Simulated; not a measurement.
# AlN (F-43m): phonon inputs changed, part 2 of 3

Aim: a phonon run on AlN (F-43m) at the usual settings, then tests of other inputs against it.

DFT LDA, scalar-relativistic, plane waves, PAW; PAW set soft_1.

So far, highest frequency on the path or at a solved wavevector (cm⁻¹): step 3 (response at finite wavevector) 902.

**4. Test: SCF threshold 0.001 eV**

The change under test: SCF threshold 0.001 eV. Left out, the threshold of a response run is 1e-10 eV or tighter, since second derivatives need a tighter ground state than energies do; the typed value is looser. Against the base run the input also has a 2×2×2 q mesh, its own field response in place of the typed tensors and a cap on SCF iterations.

File input.yaml:

```yaml
crystal:
  lattice:
    - [0.0, 2.1710348887, 2.1710348887]
    - [2.1710348887, 0.0, 2.1710348887]
    - [2.1710348887, 2.1710348887, 0.0]
  atoms:
    - { symbol: Al, position: [0.0, 0.0, 0.0] }
    - { symbol: "N", position: [0.75, 0.75, 0.75] }
kpoints:
  mp_grid: { grid: [8, 8, 8] }
hamiltonian:
  xc: lda
  pseudopotentials: { kind: paw, paw: { folder: soft_1 }, xc_functional: pbe }
scf:
  occupations: { method: fixed }
  max_iter: 60
  convergence: { dr2_threshold: 0.001 }
output:
  eigenvalues: true
phonons:
  method: dfpt
  dielectric: true
  rigid_motions: translations
  qmesh: [2, 2, 2]
  temperatures: { t_max: 1000, t_step: 50 }
  qpath:
    path:
      - [[0.0, 0.0, 0.0], [-0.5, -0.5, 0.0], [-0.375, -0.375, 0.25]]
      - [[-0.375, 0.0, 0.375], [0.0, 0.0, 0.0], [0.0, 0.0, 0.5], [-0.5, -0.25, 0.25], [-0.5, -0.5, 0.0]]
    npoints: 10
```

Launch:

```bash
> dft run input.yaml --threads 4 --pin off --max-ram 10240MiB --backend cpu --events-out ev --progress --plain --runs-dir out
```

Numbers of over 12 decimals in the logs are rounded to 6 here.

Output:

```text
[...]
Crystal: 2 atoms, lattice volume = 20.466 Å³
Basis set: ecut = 420 eV, 411 PW (Γ), exchange–correlation on 48×48×48 points (8 copies of the dense FFT grid, shifted against one another)
Bands: 8, of which v1, the nominal top of the filled ones, is band 4 counted from 1 (3 counted from 0)
Symmetry: 24 space group operations
k-points: 95 of 512 (irreducible under 4 space group operations, time reversal used)
[...]
SCF iter   1: F=—  HF=-891.330789 eV  |F-HF|=—  |Δ(HF+E_count)|=         —  Δρ=1.37e-1  dr2=4.64e0  ethr=3.10e-3  ⟨swp⟩=4.2  Hψ=4961  notcnv=0  defer=6
[...]
SCF iter   6: F=-889.811042 eV  HF=-889.811042 eV  |F-HF|=5.40e-8  |Δ(HF+E_count)|=   3.41e-6  Δρ=3.10e-5  dr2=9.65e-8  ethr=7.05e-8  ⟨swp⟩=9.0  Hψ=5198  notcnv=0
SCF 1 converged in 6 iterations: F = -889.811042 eV  dr2 = 9.65e-8
[...]
Bands: 5, of which v1, the nominal top of the filled ones, is band 4 counted from 1 (3 counted from 0)
k-points: 60 of 512 (irreducible under 6 space group operations, time reversal used)
[...]
Eigensolver: Dense (60 Hₖ)
SCF iter   1: F=—  HF=-889.813643 eV  |F-HF|=—  |Δ(HF+E_count)|=         —  Δρ=5.22e-4  dr2=6.80e-6  ethr=1.00e-1
[...]
SCF iter   4: F=-889.813645 eV  HF=-889.813645 eV  |F-HF|=5.80e-11  |Δ(HF+E_count)|=   3.12e-7  Δρ=7.24e-6  dr2=2.92e-9  ethr=1.30e-8
SCF 1 converged in 4 iterations: F = -889.813645 eV  dr2 = 2.92e-9
[...]
SCF converged after 6 iterations
Free energy (F): -889.811042 eV
[...]
Internal energy: -889.811042 eV  (E = F + TS)
E sigma→0 (E₀):  -889.811042 eV
Fermi energy:    6.856092 eV
[...]
--- Band table (eV; the first three rows and the last of 95) ---
[...]
ASR residual: 2.281e-2 → 0.000e0 eV/Å²; symmetrization residual: 8.498e-9 eV/Å²
  ASR residual per site (eV/Å²): 1.94e-3 2.28e-2
  Γ frequencies (cm⁻¹): 0.00 0.00 0.00 665.01 665.01 665.01
  ε∞ (high-frequency dielectric tensor):
        4.539372    -0.000000    -0.000000
       -0.000000     4.539372     0.000000
       -0.000000     0.000000     4.539372
  ε⁰ (static dielectric tensor: ions relaxed, cell fixed):
        8.355124    -0.000000    -0.000000
       -0.000000     8.355124    -0.000000
       -0.000000    -0.000000     8.355124
  ε⁰ − ε∞ (ionic part):
        3.815752    -0.000000    -0.000000
       -0.000000     3.815752    -0.000000
       -0.000000    -0.000000     3.815752
[...]
Born effective charges Z* (e; rows j = field, columns β = displacement):
    site 0:
         2.54388   -0.00000    0.00000
         0.00000    2.54388    0.00000
        -0.00000    0.00000    2.54388
    site 1:
        -2.54388    0.00000   -0.00000
        -0.00000   -2.54388   -0.00000
         0.00000   -0.00000   -2.54388
  Z* charge neutrality: 1.052e-3 e pre-enforcement
  solved inside a basis spanned on kpoints, on 8×8×8 k-points, its susceptibility summed on 12×12×12: ε∞ is read to err by 1.1e-2, Z* by 1.9e-2 e (field_mesh: kpoints solves on kpoints); Z* is corrected for what the basis lacks
  optical modes at Γ without the LO–TO term, one row a degenerate level:
      ω (cm⁻¹)  modes    IR ((D/Å)²/amu)
        665.01      3            48.5765
  optical modes at Γ + LO–TO along q̂ = [1.0000, 0.0000, 0.0000]:
      ω (cm⁻¹)  modes    IR ((D/Å)²/amu)
        665.01      2            32.3843
        902.21      1            16.1922
  optical modes at Γ + LO–TO along q̂ = [0.0000, 1.0000, 0.0000]:
      ω (cm⁻¹)  modes    IR ((D/Å)²/amu)
        665.01      2            32.3843
        902.21      1            16.1922
  optical modes at Γ + LO–TO along q̂ = [0.0000, 0.0000, 1.0000]:
      ω (cm⁻¹)  modes    IR ((D/Å)²/amu)
        665.01      2            32.3843
        902.21      1            16.1922
--- Phonons (arbitrary-q DFPT): 3 irreducible q on the 2×2×2 mesh ---
[...]
interpolated dispersion: 63 rows × 6 modes
[...]
```

Wall time 4.4 s (4 threads of AMD EPYC 9R14 (Zen 4), shared host); peak memory 0.55 GiB; 15 s of CPU time.

This step gave:

| Quantity | Value |
| --- | --- |
| gap on the k-mesh | 3.249 eV |
| sum-rule residual before enforcement | 0.02281 eV/Å² |
| miss of the charge sum rule | 0.001052 e |
| estimated error of the dielectric tensor | 0.01142 |
| estimated error of the Born charges | 0.01871 e |
| mean frequency | 524.4 cm⁻¹ |
| lowest mode on the q mesh (acoustic modes at Γ apart) | 226.6 cm⁻¹ |
| edges of the widest gap between branches, on path and mesh | 591.1, 655.5 cm⁻¹ |

Frequencies (cm⁻¹) solved at each irreducible wavevector; negative means imaginary. Frequencies by wavevector, by row:

| q in reciprocal lattice units | star | mode 1 | mode 2 | mode 3 | mode 4 | mode 5 | mode 6 |
| --- | --- | --- | --- | --- | --- | --- | --- |
| 0 0 0 | 1 | 0 | 0 | 0 | 665 | 665 | 665 |
| 0 0 -0.5 | 4 | 226.6 | 226.6 | 583.5 | 655.5 | 655.5 | 733.6 |
| 0 -0.5 -0.5 | 3 | 337.9 | 337.9 | 591.1 | 669 | 669 | 718.9 |

Without the LO-TO term. Patterns of degenerate modes are one choice out of their space. Modes at Γ, with each element's share of the kinetic energy:

| mode | frequency (cm⁻¹) | symmetry | Al % | N % |
| --- | --- | --- | --- | --- |
| 1 | 0.0 | acoustic | 66 | 34 |
| 2 | 0.0 | acoustic | 66 | 34 |
| 3 | 0.0 | acoustic | 66 | 34 |
| 4 | 665.0 | T2 | 34 | 66 |
| 5 | 665.0 | T2 | 34 | 66 |
| 6 | 665.0 | T2 | 34 | 66 |

With SCF threshold 0.001 eV the modes at Γ move by less than 0.1 cm⁻¹. The program converged the ground state far past the typed threshold, as a response run does, so the frequencies hardly move; the sum-rule residuals can still show it.

**5. Test: first element's mass doubled**

The change under test: first element's mass doubled. Force constants stay, and frequencies scale with the masses. Against the base run the input also has a 2×2×2 q mesh and no typed dielectric and Born tensors.

input.yaml: that of step 4 with these lines changed.

```diff
@@ -15,4 +15,2 @@
   occupations: { method: fixed }
-  max_iter: 60
-  convergence: { dr2_threshold: 0.001 }
 output:
@@ -21,4 +19,2 @@
   method: dfpt
-  dielectric: true
-  rigid_motions: translations
   qmesh: [2, 2, 2]
@@ -30 +26,2 @@
     npoints: 10
+  masses: [{ species: Al, mass: 53.963 }]
```

Output:

```text
[...]
Crystal: 2 atoms, lattice volume = 20.466 Å³
Basis set: ecut = 420 eV, 411 PW (Γ), exchange–correlation on 48×48×48 points (8 copies of the dense FFT grid, shifted against one another)
Bands: 8, of which v1, the nominal top of the filled ones, is band 4 counted from 1 (3 counted from 0)
Symmetry: 24 space group operations
k-points: 29 of 512 (time reversal used)
[...]
SCF iter   1: F=—  HF=-891.330786 eV  |F-HF|=—  |Δ(HF+E_count)|=         —  Δρ=1.37e-1  dr2=4.64e0  ethr=3.10e-3  ⟨swp⟩=4.2  Hψ=1518  notcnv=0  defer=3
[...]
SCF iter   8: F=-889.811042 eV  HF=-889.811042 eV  |F-HF|=5.68e-13  |Δ(HF+E_count)|=  2.16e-10  Δρ=1.35e-7  dr2=1.45e-12  ethr=1.00e-12  ⟨swp⟩=4.6  Hψ=1194  notcnv=0
SCF 1 converged in 8 iterations: F = -889.811042 eV  dr2 = 1.45e-12
[...]
k-points: 95 of 512 (irreducible under 4 space group operations, time reversal used)
[...]
iter 1 solved again at ethr=3.71e-8 eV; its pass at ethr=3.10e-3 eV (dr2=2.97e-6 eV) is discarded
SCF iter   1: F=—  HF=-889.811042 eV  |F-HF|=—  |Δ(HF+E_count)|=         —  Δρ=1.39e-7  dr2=1.54e-12  ethr=3.71e-8  ⟨swp⟩=3.0  Hψ=7154  notcnv=0  defer=94
eigensolver tolerance schedule: the retry pair's looser diagonalisation over-reported the residual by 1929810.86 of it (diagonalisation noise at an unbounded share of the residual, at the tolerance the schedule requests for it); recorded, not acted on — ethr = c·dr2/N_el stays at c = 1.0e-1
[...]
SCF iter   2: F=—  HF=-889.811042 eV  |F-HF|=—  |Δ(HF+E_count)|=   2.42e-8  Δρ=6.20e-8  dr2=3.25e-13  ethr=1.00e-12  ⟨swp⟩=3.8  Hψ=3272  notcnv=0
SCF iter   3: F=-889.811042 eV  HF=-889.811042 eV  |F-HF|=4.55e-13  |Δ(HF+E_count)|=  6.82e-13  Δρ=1.86e-8  dr2=4.30e-14  ethr=1.00e-12  ⟨swp⟩=1.0  Hψ=1900  notcnv=0
SCF 2 converged in 3 iterations: F = -889.811042 eV  dr2 = 4.30e-14
[...]
SCF converged after 8 iterations
Free energy (F): -889.811042 eV
[...]
Internal energy: -889.811042 eV  (E = F + TS)
E sigma→0 (E₀):  -889.811042 eV
Fermi energy:    6.855952 eV
[...]
--- Band table (eV; the first three rows and the last of 29) ---
[...]
ASR residual: 7.630e-5 → 0.000e0 eV/Å²; symmetrization residual: 4.199e-7 eV/Å²
  ASR residual per site (eV/Å²): 2.07e-5 7.63e-5
  Γ frequencies (cm⁻¹): 0.00 0.00 0.00 605.54 605.54 605.54
  Unit cell's response to a homogeneous field, on a k mesh of 8×8×8: 1 representative field direction (Σ response iterations 6)
  ε∞ (high-frequency dielectric tensor):
        4.528991     0.000000     0.000000
       -0.000000     4.528991     0.000000
        0.000000     0.000000     4.528991
  ε⁰ (static dielectric tensor): not given — the deck does not say what the cell's rigid motions are, and on a molecule in a box or a wire the rigid rotations would enter the sum over the modes at Γ. For a crystal or a slab, whose only rigid motions are the translations, set phonons.rigid_motions: translations.
  Born effective charges Z* (e; rows j = field, columns β = displacement):
    site 0:
         2.54434   -0.00000    0.00000
         0.00000    2.54434    0.00000
         0.00000    0.00000    2.54434
    site 1:
        -2.54434    0.00000   -0.00000
        -0.00000   -2.54434   -0.00000
        -0.00000    0.00000   -2.54434
  Z* charge neutrality: 7.878e-6 e pre-enforcement
  k-mesh period / interband length: 24.6 Å / 1.54 Å = 15.92 at k = (0.0000, 0.0000, 0.0000), direct gap 4.387 eV — 14 or more, which is no proof of convergence
  optical modes at Γ without the LO–TO term, one row a degenerate level:
      ω (cm⁻¹)  modes    IR ((D/Å)²/amu)
        605.54      3            40.2911
  optical modes at Γ + LO–TO along q̂ = [1.0000, 0.0000, 0.0000]:
      ω (cm⁻¹)  modes    IR ((D/Å)²/amu)
        605.54      2            26.8607
        822.02      1            13.4304
  optical modes at Γ + LO–TO along q̂ = [0.0000, 1.0000, 0.0000]:
      ω (cm⁻¹)  modes    IR ((D/Å)²/amu)
        605.54      2            26.8607
        822.02      1            13.4304
  optical modes at Γ + LO–TO along q̂ = [0.0000, 0.0000, 1.0000]:
      ω (cm⁻¹)  modes    IR ((D/Å)²/amu)
        605.54      2            26.8607
        822.02      1            13.4304
--- Phonons (arbitrary-q DFPT): 3 irreducible q on the 2×2×2 mesh ---
[...]
interpolated dispersion: 63 rows × 6 modes
[...]
```

Run time: 2.9 s. Hardware: 4 threads; peak memory 0.54 GiB.

Numbers from this step:

```
gap on the k-mesh                                          : 3.250 eV
sum-rule residual before enforcement                       : 7.63e-5 eV/Å²
miss of the charge sum rule                                : 7.88e-6 e
highest frequency on the path or at a solved wavevector    : 822 cm⁻¹
mean frequency                                             : 460.7 cm⁻¹
highest optical mode at the zone centre (no LO-TO term)    : 605.5 cm⁻¹
lowest optical zone-centre mode                            : 605.5 cm⁻¹
mean high-frequency dielectric constant                    : 4.529
top of the zone-centre spectrum with the field             : 822.0 cm⁻¹
lowest mode on the q mesh (acoustic modes at Γ apart)      : 172.9 cm⁻¹
edges of the widest gap between branches, on path and mesh : 418, 605.5 cm⁻¹
```

Frequencies (cm⁻¹) solved at each irreducible wavevector; negative means imaginary. Frequencies by wavevector, by row:

| q in reciprocal lattice units | star | mode 1 | mode 2 | mode 3 | mode 4 | mode 5 | mode 6 |
| --- | --- | --- | --- | --- | --- | --- | --- |
| 0 0 0 | 1 | 0 | 0 | 0 | 605.5 | 605.5 | 605.5 |
| 0 0 -0.5 | 4 | 172.9 | 172.9 | 412.7 | 607.3 | 607.3 | 733.5 |
| 0 -0.5 -0.5 | 3 | 250.1 | 250.1 | 418 | 639.2 | 639.2 | 719 |

With first element's mass doubled the modes at Γ move by up to 59.5 cm⁻¹.

(Part 2 of 3 ends here.)

[Logs are printed without paths, hosts, clocks, repeated set-up lines and the standing remarks that a program may print on its own settings, such as how far it seeks lower states.]

[Hosts, paths, dates, database ids (printed as entryN), source tags and the programs' standing remarks are cut or masked in the printed files.]
